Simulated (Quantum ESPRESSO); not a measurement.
# HoS: which magnetic order is lowest

Wanted: the moments of HoS and the energy of each order that was tried.

Method: PBE with U = 7.5 eV on Ho f (atomic projectors); plane waves with SSSP 1.3 efficiency PBE potentials, no spin-orbit coupling, in Quantum ESPRESSO 7.5.

## Step 1: The starting structure

The structure is cubic, space group Fm-3m (No. 225). The conventional cell has a = 5.465 Å, b = 5.465 Å, c = 5.465 Å, α = 90.00°, β = 90.00°, γ = 90.00°. Nearest to Ho lie 6 S at 2.73 Å. S has 6 Ho at 2.73 Å nearest. Farther neighbours and most contacts between anions are not listed.

The cell comes from the Crystallography Open Database.

## Step 2: Run 1 (ferro +)

The signs are those of the starting moments on the seeded atoms, the atoms that are given a moment.

pw.in reads:

```
&CONTROL
  calculation = 'scf'
  prefix = 'pwscf'
  outdir = './tmp'
  pseudo_dir = './pseudo'
  disk_io = 'nowf'
/
&SYSTEM
  ibrav = 0
  celldm(1) = 8
  nat = 2
  ntyp = 2
  ecutwfc = 50
  ecutrho = 400
  nbnd = 22
  occupations = 'smearing'
  smearing = 'fd'
  degauss = 0.00734986
  nspin = 2
  starting_magnetization(1) = 0.1905
  starting_magnetization(2) = 0
/
&ELECTRONS
  conv_thr = 4d-09
  electron_maxstep = 150
  mixing_beta = 0.3
/
ATOMIC_SPECIES
Ho    164.9303 Ho.paw.z_21.atompaw.wentzcovitch.v1.2.upf
S      32.0600 s_pbe_v1.4.uspp.F.UPF
CELL_PARAMETERS alat
   0.0000000000000    0.6454595794425    0.6454595794425
   0.6454595794425    0.0000000000000    0.6454595794425
   0.6454595794425    0.6454595794425    0.0000000000000
ATOMIC_POSITIONS crystal
Ho      0.0000000000    0.0000000000    0.0000000000
S       0.5000000000    0.5000000000    0.5000000000
K_POINTS automatic
8 8 8 0 0 0
HUBBARD {atomic}
U Ho-4f 7.5000
```

Run with:

```console
OMP_NUM_THREADS=1 mpirun -n 2 pw.x -nk 2 -in pw.in > pw.out
```

The program printed:

```text
Program PWSCF v.7.5 starts

     file Ho.paw.z_21.atompaw.wentzcovitch.v1.2.upf: wavefunction(s)  6S 0P 5D 0D 4F 0F renormalized
     Message from routine setup:
     using ibrav=0 with symmetry is DISCOURAGED, use correct ibrav instead

     K-points division:     npool     =       2
     Subspace diagonalization in iterative solution of the eigenvalue problem:

     G-vector sticks info
     --------------------
     sticks:   dense  smooth     PW     G-vecs:    dense   smooth      PW
     Sum        1483     745    223                37309    13323    2229

     Using Slab Decomposition

     bravais-lattice index     =            0
     lattice parameter (alat)  =       8.0000  a.u.
     unit-cell volume          =     275.3640 (a.u.)^3
     number of atoms/cell      =            2
     number of atomic types    =            2
     number of electrons       =        27.00
     number of Kohn-Sham states=           22
     kinetic-energy cutoff     =      50.0000  Ry
     charge density cutoff     =     400.0000  Ry
     scf convergence threshold =      4.0E-09
     mixing beta               =       0.3000
     number of iterations used =            8  plain     mixing
     Exchange-correlation=  SLA  PW   PBX  PBC
                           (   1   4   3   4   0   0   0)
     Hubbard projectors: atomic
     Hubbard parameters of DFT+U (Dudarev formulation) in eV:
     U(Ho-4f) =  7.5000

     Internal variables: lda_plus_u =T, lda_plus_u_kind = 0

     Internal variables: orbital_resolved =F, hub_pot_fix =F, apply_U = F

     celldm(1)=   8.000000  celldm(2)=   0.000000  celldm(3)=   0.000000
     celldm(4)=   0.000000  celldm(5)=   0.000000  celldm(6)=   0.000000

     crystal axes: (cart. coord. in units of alat)
               a(1) = (   0.000000   0.645460   0.645460 )
               a(2) = (   0.645460   0.000000   0.645460 )
               a(3) = (   0.645460   0.645460   0.000000 )

     reciprocal axes: (cart. coord. in units 2 pi/alat)
               b(1) = ( -0.774642  0.774642  0.774642 )
               b(2) = (  0.774642 -0.774642  0.774642 )
               b(3) = (  0.774642  0.774642 -0.774642 )

     PseudoPot. # 1 for Ho read from file:
     Ho.paw.z_21.atompaw.wentzcovitch.v1.2.upf
     Pseudo is Projector augmented-wave + core cor, Zval = 21.0
     Generated using ATOMPAW code
     Shape of augmentation charge: BESSEL
     Using radial grid of 1114 points,  8 beta functions with:
                l(1) =   0
                l(2) =   0
                l(3) =   1
                l(4) =   1
                l(5) =   2
                l(6) =   2
                l(7) =   3
                l(8) =   3
     Q(r) pseudized with 0 coefficients

     PseudoPot. # 2 for S  read from file:
     s_pbe_v1.4.uspp.F.UPF
     Pseudo is Ultrasoft + core correction, Zval =  6.0
     Generated by new atomic code, or converted to UPF format
     Using radial grid of  907 points,  6 beta functions with:
                l(1) =   0
                l(2) =   0
                l(3) =   1
                l(4) =   1
                l(5) =   2
                l(6) =   2
     Q(r) pseudized with  8 coefficients,  rinner =    1.300   1.300   1.300
                                                       1.300   1.300

     atomic species   valence    mass     pseudopotential
     Ho               21.00   164.93030     Ho( 1.00)
     S                 6.00    32.06000     S ( 1.00)

     Starting magnetic structure
     atomic species   magnetization
     Ho              0.191
     S               0.000

     48 Sym. Ops., with inversion, found

   Cartesian axes

     site n.     atom                  positions (alat units)
         1        Ho     tau(   1) = (   0.0000000   0.0000000   0.0000000  )
         2        S      tau(   2) = (   0.6454596   0.6454596   0.6454596  )

     number of k points=    29  Fermi-Dirac smearing, width (Ry)=  0.0073
                       cart. coord. in units 2pi/alat
        k(    1) = (   0.0000000   0.0000000   0.0000000), wk =   0.0019531
        k(    2) = (   0.0968302   0.0968302  -0.0968302), wk =   0.0156250
        k(    3) = (   0.1936605   0.1936605  -0.1936605), wk =   0.0156250
        k(    4) = (   0.2904907   0.2904907  -0.2904907), wk =   0.0156250
        k(    5) = (  -0.3873209  -0.3873209   0.3873209), wk =   0.0078125
        [... 24 further k-points ...]

     Dense  grid:    37309 G-vectors     FFT dimensions: (  48,  48,  48)

     Smooth grid:    13323 G-vectors     FFT dimensions: (  36,  36,  36)

     Generating pointlists ...
     new r_m :   0.2663 (alat units)  2.1300 (a.u.) for type    1
     new r_m :   0.2663 (alat units)  2.1300 (a.u.) for type    2

     Initial potential from superposition of free atoms

     starting charge      26.9957, renormalised to      27.0000

     STARTING HUBBARD OCCUPATIONS:

     =================== HUBBARD OCCUPATIONS ===================
     ------------------------ ATOM    1 ------------------------
     Tr[ns(  1)] (up, down, total) =   7.00000  3.00000 10.00000
     Atomic magnetic moment for atom   1 =   4.00000
     [... lines left out ...]
     Number of occupied Hubbard levels =   10.0000

     Atomic wfc used for Hubbard projectors are NOT orthogonalized

     Starting wfcs are   36 randomized atomic wfcs
     Checking if some PAW data can be deallocated...

     Self-consistent Calculation

     iteration #  1     ecut=    50.00 Ry     beta= 0.30
     Davidson diagonalization with overlap
     ethr =  1.00E-02,  avg # of iterations =  7.1

     =================== HUBBARD OCCUPATIONS ===================
     ------------------------ ATOM    1 ------------------------
     Tr[ns(  1)] (up, down, total) =   7.01242  4.05398 11.06641
     Atomic magnetic moment for atom   1 =   2.95844
     [... lines left out ...]
     Number of occupied Hubbard levels =   11.0664

     total energy              =    -853.31355071 Ry
     estimated scf accuracy    <       0.37107998 Ry

     total magnetization       =     3.01 Bohr mag/cell
     absolute magnetization    =     3.10 Bohr mag/cell

     iteration #  2     ecut=    50.00 Ry     beta= 0.30
     Davidson diagonalization with overlap
     ethr =  1.37E-03,  avg # of iterations =  2.6

     total energy              =    -853.38253849 Ry
     estimated scf accuracy    <       1.30274890 Ry

     total magnetization       =     4.60 Bohr mag/cell
     absolute magnetization    =     4.70 Bohr mag/cell

     iteration #  3     ecut=    50.00 Ry     beta= 0.30
     Davidson diagonalization with overlap
     ethr =  1.37E-03,  avg # of iterations =  1.6

     total energy              =    -853.53011847 Ry
     estimated scf accuracy    <       0.25153667 Ry

     total magnetization       =     3.33 Bohr mag/cell
     absolute magnetization    =     3.42 Bohr mag/cell

     [... further iterations left out ...]

     iteration # 41     ecut=    50.00 Ry     beta= 0.30
     Davidson diagonalization with overlap
     ethr =  1.57E-09,  avg # of iterations =  3.9

     total energy              =    -853.93363955 Ry
     estimated scf accuracy    <       0.00000005 Ry

     total magnetization       =     3.07 Bohr mag/cell
     absolute magnetization    =     3.15 Bohr mag/cell

     iteration # 42     ecut=    50.00 Ry     beta= 0.30
     Davidson diagonalization with overlap
     ethr =  2.01E-10,  avg # of iterations =  2.8

     total energy              =    -853.93363958 Ry
     estimated scf accuracy    <       0.00000001 Ry

     total magnetization       =     3.07 Bohr mag/cell
     absolute magnetization    =     3.15 Bohr mag/cell

     iteration # 43     ecut=    50.00 Ry     beta= 0.30
     Davidson diagonalization with overlap
     ethr =  5.39E-11,  avg # of iterations =  2.4

     total energy              =    -853.93363958 Ry
     estimated scf accuracy    <          8.1E-09 Ry

     total magnetization       =     3.07 Bohr mag/cell
     absolute magnetization    =     3.15 Bohr mag/cell

     iteration # 44     ecut=    50.00 Ry     beta= 0.30
     Davidson diagonalization with overlap
     ethr =  3.01E-11,  avg # of iterations =  2.2

     Magnetic moment per site  (integrated on atomic sphere of radius R)
     atom   1 (R=0.266)  charge= 18.5407  magn=  3.0815
     atom   2 (R=0.266)  charge=  5.1185  magn= -0.0155

     End of self-consistent calculation

     =================== HUBBARD OCCUPATIONS ===================
     ------------------------ ATOM    1 ------------------------
     Tr[ns(  1)] (up, down, total) =   6.96809  3.86580 10.83389
     Atomic magnetic moment for atom   1 =   3.10228
     [... lines left out ...]
     Number of occupied Hubbard levels =   10.8339

     [... lines left out ...]
     the Fermi energy is    13.5972 ev

!    total energy              =    -853.93363958 Ry
     estimated scf accuracy    <          2.1E-09 Ry
     smearing contrib. (-TS)   =      -0.00150827 Ry
     internal energy E=F+TS    =    -853.93213131 Ry

     The total energy is F=E-TS. E is the sum of the following terms:
     one-electron contribution =    -206.42143464 Ry
     hartree contribution      =     114.69843646 Ry
     xc contribution           =     -39.42229334 Ry
     ewald contribution        =    -238.35651127 Ry
     Hubbard energy            =       0.04651848 Ry
     one-center paw contrib.   =    -484.47684701 Ry

     total magnetization       =     3.07 Bohr mag/cell
     absolute magnetization    =     3.15 Bohr mag/cell

     convergence has been achieved in  44 iterations

=------------------------------------------------------------------------------=
   JOB DONE.
=------------------------------------------------------------------------------=
```

Elapsed: 5.1 min, on 2 MPI ranks of Arm Neoverse N1, shared host; peak memory 0.52 GiB.

Spin moment in the atom's sphere by atom:

```csv
atom,spin moment in the atom's sphere (μB)
Ho1,3.08
S2,-0.02
```

This step gave:

- smearing term TS: 0.02052 eV
- magnetization: 3.072 μB
- absolute magnetization: 3.154 μB
- final state: ferromagnetic

Spin density in the ac plane of the conventional cell at fractional y = 0.000, with atoms of Ho and S within 0.2 Å of it.

Values in e/Å³, 15 rows by 15 columns, each cell a mean:
```
3.6 1.7 0.2 0.0 0.0 0.0 0.0 0.0 0.0 0.0 0.0 0.0 0.0 0.8 2.9
0.8 0.5 0.1 0.0 0.0 0.0 0.0 0.0 0.0 0.0 0.0 0.0 0.0 0.3 0.8
0.0 0.0 0.0 0.0 0.0 0.0 0.0 0.0 0.0 0.0 0.0 0.0 0.0 0.0 0.0
0.0 0.0 0.0 0.0 0.0 0.0 0.0 0.0 0.0 0.0 0.0 0.0 0.0 0.0 0.0
0.0 0.0 0.0 0.0 0.0 0.0 0.0 0.0 0.0 0.0 0.0 0.0 0.0 0.0 0.0
0.0 0.0 0.0 0.0 0.0 0.1 0.5 0.7 0.7 0.2 0.0 0.0 0.0 0.0 0.0
0.0 0.0 0.0 0.0 0.0 0.2 1.8 3.5 2.7 0.7 0.0 0.0 0.0 0.0 0.0
0.0 0.0 0.0 0.0 0.0 0.2 2.1 4.6 3.5 0.7 0.0 0.0 0.0 0.0 0.0
0.0 0.0 0.0 0.0 0.0 0.2 1.2 2.1 1.8 0.5 0.0 0.0 0.0 0.0 0.0
0.0 0.0 0.0 0.0 0.0 0.0 0.2 0.2 0.2 0.1 0.0 0.0 0.0 0.0 0.0
0.0 0.0 0.0 0.0 0.0 0.0 0.0 0.0 0.0 0.0 0.0 0.0 0.0 0.0 0.0
0.0 0.0 0.0 0.0 0.0 0.0 0.0 0.0 0.0 0.0 0.0 0.0 0.0 0.0 0.0
0.1 0.1 0.0 0.0 0.0 0.0 0.0 0.0 0.0 0.0 0.0 0.0 0.0 0.1 0.2
2.0 1.1 0.1 0.0 0.0 0.0 0.0 0.0 0.0 0.0 0.0 0.0 0.0 0.5 1.7
4.5 2.0 0.1 0.0 0.0 0.0 0.0 0.0 0.0 0.0 0.0 0.0 0.0 0.8 3.6
```
Columns run along a (5.5 Å), rows up along c (5.5 Å), edges of the conventional cell, whose origin can differ from the input's. Atoms in or near the plane, at fractional coordinates: Ho at (0.00, 0.00), Ho at (0.50, 0.50), S at (0.50, 0.00), S at (0.00, 0.50).

Valence density in the ac plane of the conventional cell at fractional y = 0.000, with atoms of Ho and S within 0.2 Å of it. It is the smooth field of the valence electrons, not physical close to the nuclei.

Values in e/Å³, 15 rows by 15 columns, each cell a mean:
```
15  8  2  0  0  1  1  1  1  1  1  0  1  4 13
 6  3  1  0  0  1  1  1  1  1  0  0  0  1  4
 1  1  0  0  0  0  0  1  1  0  0  0  0  0  1
 0  0  0  0  0  0  0  0  0  0  0  0  0  0  0
 1  0  0  0  0  0  0  1  1  0  0  0  0  0  1
 1  1  0  0  0  1  3  5  4  1  0  0  0  1  1
 1  1  1  0  0  2  8 15 12  4  1  0  1  1  1
 1  1  1  0  0  3 11 19 15  5  1  0  1  1  1
 1  1  1  0  0  1  5 11  8  3  0  0  0  1  1
 1  1  0  0  0  0  1  3  2  1  0  0  0  1  1
 0  0  0  0  0  0  0  0  0  0  0  0  0  0  0
 0  0  0  0  0  0  0  0  0  0  0  0  0  0  0
 2  1  0  0  0  0  1  1  1  0  0  0  0  1  2
10  5  1  0  0  1  1  1  1  1  0  0  1  3  8
19 10  2  0  0  1  1  1  1  1  1  0  1  6 15
```
Columns run along a (5.5 Å), rows up along c (5.5 Å), edges of the conventional cell, whose origin can differ from the input's. Atoms in or near the plane, at fractional coordinates: Ho at (0.00, 0.00), Ho at (0.50, 0.50), S at (0.50, 0.00), S at (0.00, 0.50).

[end of part 1 of 2]

[Logs and program files are shortened in this print: banners, set-up blocks, solver, clock and traceback lines can be left out without a mark of their own.]

[Logs are printed without paths, hosts, clocks, repeated set-up lines and the standing remarks that a program may print on its own settings, such as how far it seeks lower states.]

[Hosts, paths, dates, database ids (printed as entryN), source tags and the programs' standing remarks are cut or masked in the printed files.]

[Where a cell is said to come from a database of computed structures, the database is the Materials Project.]
